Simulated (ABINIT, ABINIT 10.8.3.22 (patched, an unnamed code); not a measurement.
**A GW run on BaLiF3 (Pm-3m) in ABINIT, with inputs changed**

Aim: change inputs of a GW run on BaLiF3 (Pm-3m) and see what moves.

Program: ABINIT 10.8.3.22 (patched build). Level of theory: LDA and many-body steps on it, plane waves. Results are calculated unless marked as measured.

## (1) Starting point

The structure is cubic, space group Pm-3m (No. 221). Conventional cell: a = 3.989 Å, b = 3.989 Å, c = 3.989 Å, α = 90.00°, β = 90.00°, γ = 90.00°. Nearest to Ba lie 12 F at 2.82 Å. Li has 6 F at 1.99 Å nearest. Nearest to F lie 2 Li at 1.99 Å and 4 Ba at 2.82 Å. Farther neighbours and most contacts between anions are not listed.

Structure file:

```cif
data_structure
_symmetry_space_group_name_H-M 'Pm-3m'
_symmetry_Int_Tables_number 221
_cell_length_a 3.9886
_cell_length_b 3.9886
_cell_length_c 3.9886
_cell_angle_alpha 90.000
_cell_angle_beta 90.000
_cell_angle_gamma 90.000
_cell_volume 63.45
loop_
_atom_site_label
_atom_site_type_symbol
_atom_site_symmetry_multiplicity
_atom_site_Wyckoff_symbol
_atom_site_fract_x
_atom_site_fract_y
_atom_site_fract_z
_atom_site_occupancy
Ba1 Ba 1 a 0.00000 0.00000 0.00000 1
Li1 Li 1 b 0.50000 0.50000 0.50000 1
F1 F 3 c 0.00000 0.50000 0.50000 1
```

The cell and positions are those that the Materials Project relaxed with its own functionals (PBE, PBE+U or r2SCAN), kept fixed. Spin-orbit coupling is left out unless a step names it.

## (2) Screening, 2×2×2 mesh, 59 bands, screening to 114.3 eV

This step: ABINIT 10.8.3.22 (patched build); RPA screening on LDA, plane waves, norm-conserving pseudopotentials.

The RPA dielectric matrix is built and inverted for each q.

run.abi reads:

```
acell 3*1.0 Angstrom
rprim 
  3.988581640000 0.000000000000 0.000000000000
  0.000000000000 3.988581640000 0.000000000000
  0.000000000000 0.000000000000 3.988581640000
ntypat 3
znucl 56 3 9
natom 5
typat 1 2 3 3 3
xred 
  0.000000000000 0.000000000000 0.000000000000
  0.500000000000 0.500000000000 0.500000000000
  0.000000000000 0.500000000000 0.500000000000
  0.500000000000 0.500000000000 0.000000000000
  0.500000000000 0.000000000000 0.500000000000
pp_dirpath "pseudos"
pseudos "Ba.upf, Li.upf, F.upf"
ecut 36
ngkpt 2 2 2
nshiftk 1
shiftk 0 0 0
kptopt 1
chksymbreak 0
istwfk *1
occopt 1
irdwfk 1
optdriver 3
nband 59
ecuteps 4.2
inclvkb 2
awtr 1
symchi 1
indata_prefix "in"
outdata_prefix "out"
tmpdata_prefix "tmp"
```

Launch:

```sh
$ abinit run.abi > log
```

The program printed:

```text
.Version 10.8.3.22 of ABINIT. v10.8.2 released Aug 2026.

 Symmetries : space group Pm -3 m (#221); Bravais cP (primitive cubic)
[... echo of the input left out ...]
== DATASET  1 ==================================================================
-   mpi_nproc: 1, omp_nthreads: -1 (-1 if OMP is not activated)

--- !DatasetInfo
iteration_state: {dtset: 1, }
dimensions: {natom: 5, nkpt: 4, mband: 59, nsppol: 1, nspinor: 1, nspden: 1, mpw: 4468, }
cutoff_energies: {ecut:  36.0, pawecutdg:  -1.0, }
electrons: {nelect:   3.40000000E+01, charge:   0.00000000E+00, occopt:   1.00000000E+00, tsmear:   1.00000000E-02, }

 SCREENING: Calculation of the susceptibility and dielectric matrices

 Based on a program developped by R.W. Godby, V. Olevano, G. Onida, and L. Reining.
 Incorporated in ABINIT by V. Olevano, G.-M. Rignanese, and M. Torrent.
.Using double precision arithmetic ; gwpc =  8

[... cell and pseudopotentials left out ...]
--------------------------------------------------------------------------------

 ==== K-mesh for the wavefunctions ====
 Number of points in the irreducible wedge :     4
[... list of points left out ...]
 Together with 48 symmetry operations and time-reversal symmetry
 yields     8 points in the full Brillouin Zone.

 ==== Q-mesh for the screening function ====
 Number of points in the irreducible wedge :     4
[... list of points left out ...]
 Together with 48 symmetry operations and time-reversal symmetry
 yields     8 points in the full Brillouin Zone.

 setmesh: FFT mesh size selected  =    27x   27x   27
          total number of points  =        19683

 vcoul_init : cutoff-mode = AUXILIARY_FUNCTION
 q-points for optical limit:   1
     1)      0.000010    0.000020    0.000030

- screening: taking advantage of time-reversal symmetry
- Maximum band index for partially occupied states nbvw = 17
- Remaining bands to be divided among processors   nbcw = 42
- Number of bands treated by each node ~42

 Number of electrons calculated from density =   34.0000; Expected =   34.0000
 average of density, n =  0.079401
 r_s =    1.4433
 omega_plasma =   27.1812 [eV]

 calculating chi0 at frequencies [eV] :
  1    0.000000E+00    0.000000E+00
  2    0.000000E+00    2.718123E+01

--------------------------------------------------------------------------------
  q-point number  1        q = ( 0.000000, 0.000000, 0.000000) [r.l.u.]
--------------------------------------------------------------------------------
[... chi0 elements left out ...]
 For q-point:  0.000010 0.000020 0.000030
  dielectric constant =   2.6748
  dielectric constant without local fields =   2.8891

  Average fulfillment of the sum rule on Im[epsilon] for q-point    1 :     39.31  [%]
[... wings left out ...]
  q-point number  2        q = ( 0.500000, 0.000000, 0.000000) [r.l.u.]
--------------------------------------------------------------------------------
[... chi0 elements left out ...]
  Average fulfillment of the sum rule on Im[epsilon] for q-point    2 :     49.35  [%]

 [... 2 further q-points ...]
```

The job ended after 23 s (1 MPI rank of Arm Neoverse V1, shared host; peak memory 0.19 GiB).

Numbers from this step:

```yaml
eps_infinity_with_local_fields_on_this_mesh_along_the_program_s_q_direction: 2.675
the_same_without_local_fields: 2.889
plasma_frequency: 27.18 eV
plane_waves_in_the_screening_matrix: 179
```

Local fields lower ε∞ by 7 %. On a Γ-centred mesh this coarse the value itself is usually too large, while a short band sum pulls it down.

## (3) Base

The self-energy is evaluated for the states that the input lists, and the levels follow from it, in one-shot runs by the linearised quasiparticle equation.

This step: G0W0 on LDA, plane waves, norm-conserving pseudopotentials.

run.abi, as its differences from that of step 2:

```diff
@@ -26,8 +26,15 @@
 irdwfk 1
-optdriver 3
+optdriver 4
 nband 59
+gwcalctyp 0
+ecutsigx 36
+symsigma 1
+nkptgw 1
+kptgw 
+  0.0000000000 0.0000000000 0.0000000000
+bdgw 
+  15 19
 ecuteps 4.2
-inclvkb 2
-awtr 1
-symchi 1
+irdscr 1
+ppmodel 1
 indata_prefix "in"
```

Launch:

```sh
$ abinit run.abi > log
```

The program printed:

```text
.Version 10.8.3.22 of ABINIT. v10.8.2 released Aug 2026.

 Symmetries : space group Pm -3 m (#221); Bravais cP (primitive cubic)
[... echo of the input left out ...]
== DATASET  1 ==================================================================
-   mpi_nproc: 1, omp_nthreads: -1 (-1 if OMP is not activated)

--- !DatasetInfo
iteration_state: {dtset: 1, }
dimensions: {natom: 5, nkpt: 4, mband: 59, nsppol: 1, nspinor: 1, nspden: 1, mpw: 4468, }
cutoff_energies: {ecut:  36.0, pawecutdg:  -1.0, }
electrons: {nelect:   3.40000000E+01, charge:   0.00000000E+00, occopt:   1.00000000E+00, tsmear:   1.00000000E-02, }

 SIGMA: Calculation of the GW corrections

 Based on a program developped by R.W. Godby, V. Olevano, G. Onida, and L. Reining.
 Incorporated in ABINIT by V. Olevano, G.-M. Rignanese, and M. Torrent.
.Using double precision arithmetic ; gwpc =  8

[... cell and pseudopotentials left out ...]
--------------------------------------------------------------------------------

 ==== K-mesh for the wavefunctions ====
 Number of points in the irreducible wedge :     4
[... list of points left out ...]
 Together with 48 symmetry operations and time-reversal symmetry
 yields     8 points in the full Brillouin Zone.

 ==== Q-mesh for screening function ====
 Number of points in the irreducible wedge :     4
[... list of points left out ...]
 Together with 48 symmetry operations and time-reversal symmetry
 yields     8 points in the full Brillouin Zone.

 vcoul_init : cutoff-mode = AUXILIARY_FUNCTION
 q-points for optical limit:   1
     1)      0.000010    0.000020    0.000030
 setmesh: FFT mesh size selected  =    45x   45x   45
          total number of points  =        91125

 Number of electrons calculated from density =   34.0000; Expected =   34.0000
 average of density, n =  0.079401
 r_s =    1.4433
 omega_plasma =   27.1812 [eV]

 === KS Band Gaps ===
  >>>> For spin  1
   Minimum direct gap =   6.5504 [eV], located at k-point      :   0.0000  0.0000  0.0000
   Fundamental gap    =   6.5504 [eV], Top of valence bands at :   0.0000  0.0000  0.0000
                                       Bottom of conduction at :   0.0000  0.0000  0.0000
 SIGMA fundamental parameters:
 PLASMON POLE MODEL  1
 number of plane-waves for SigmaX                 4385
 number of plane-waves for SigmaC and W            179
 number of plane-waves for wavefunctions          4385
 number of bands                                    59
 number of independent spin polarizations            1
 number of spinorial components                      1
 number of k-points in IBZ                           4
 number of q-points in IBZ                           4
 number of symmetry operations                      48
 number of k-points in BZ                            8
 number of q-points in BZ                            8
 number of frequencies for dSigma/dE                 9
 frequency step for dSigma/dE [eV]                0.25
 number of omega for Sigma on real axis              0
 max omega for Sigma on real axis  [eV]           0.00
 zcut for avoiding poles [eV]                     0.10

 EPSILON^-1 parameters (SCR file):
 dimension of the eps^-1 matrix on file            179
 dimension of the eps^-1 matrix used               179
 number of plane-waves for wavefunctions          4385
 number of bands                                    59
 number of q-points in IBZ                           4
 number of frequencies                               2
 number of real frequencies                          1
 number of imag frequencies                          1

 matrix elements of self-energy operator (all in [eV])

 Perturbative Calculation

--- !SelfEnergy_ee
iteration_state: {dtset: 1, }
kpoint     : [   0.000,    0.000,    0.000, ]
spin       : 1
KS_gap     :    6.550
QP_gap     :    9.999
Delta_QP_KS:    3.448
data: !SigmaeeData |
     Band     E0 <VxcDFT>   SigX SigC(E0)      Z dSigC/dE  Sig(E)    E-E0       E
       15   1.789 -22.500 -29.824   5.468   0.805  -0.242 -23.995  -1.495   0.295
       16   1.789 -22.500 -29.824   5.468   0.805  -0.242 -23.995  -1.495   0.295
       17   1.789 -22.500 -29.824   5.468   0.805  -0.242 -23.995  -1.495   0.295
       18   8.340 -10.222  -4.967  -3.034   0.879  -0.137  -8.269   1.954  10.293
       19   8.340 -10.222  -4.967  -3.034   0.879  -0.137  -8.269   1.954  10.293

== END DATASET(S) ==============================================================
================================================================================

 -outvars: echo values of variables after computation  --------
           etotal      0.0000000000E+00
            nband          59
             nkpt           4
          spgroup         221
 [... the other variables as echoed above ...]

 Calculation completed.
```

The job ended after 6.6 s (1 MPI rank; peak memory 0.22 GiB).

This step gave:

* G0W0 gap on the points computed: 9.998 eV
* starting gap on the mesh: 6.550 eV
* k of the valence top: 0, 0, 0
* k of the conduction bottom: 0, 0, 0
* Z at the valence top: 0.805
* Z at the conduction bottom: 0.879
* least direct G0W0 gap on the computed points: 9.998 eV

The gap on the mesh goes from 6.55 eV to 10.00 eV, a correction of +3.45 eV.

(Part 1 of 2 ends here.)

[Paths, hosts, dates, memory and timing lines, banners, echoed tables and standing remarks are left out of the program output.]

[Logs are printed without paths, hosts, clocks, repeated set-up lines and the standing remarks that a program may print on its own settings, such as how far it seeks lower states.]

[Runs of the session that timed out or met a known fault of the program may be left out.]

[Hosts, paths, dates, database ids (printed as entryN), source tags and the programs' standing remarks are cut or masked in the printed files.]

[G0W0 gaps are taken among the corrected bands and points alone; a level outside them can change the order at an edge.]

[Where the unnamed code stands beside ABINIT at settings called matched, ABINIT's density can come from a denser mesh and the files from another edition; pairs whose starting gaps differed by over 0.03 eV were left out, so agreement reads better than it is.]
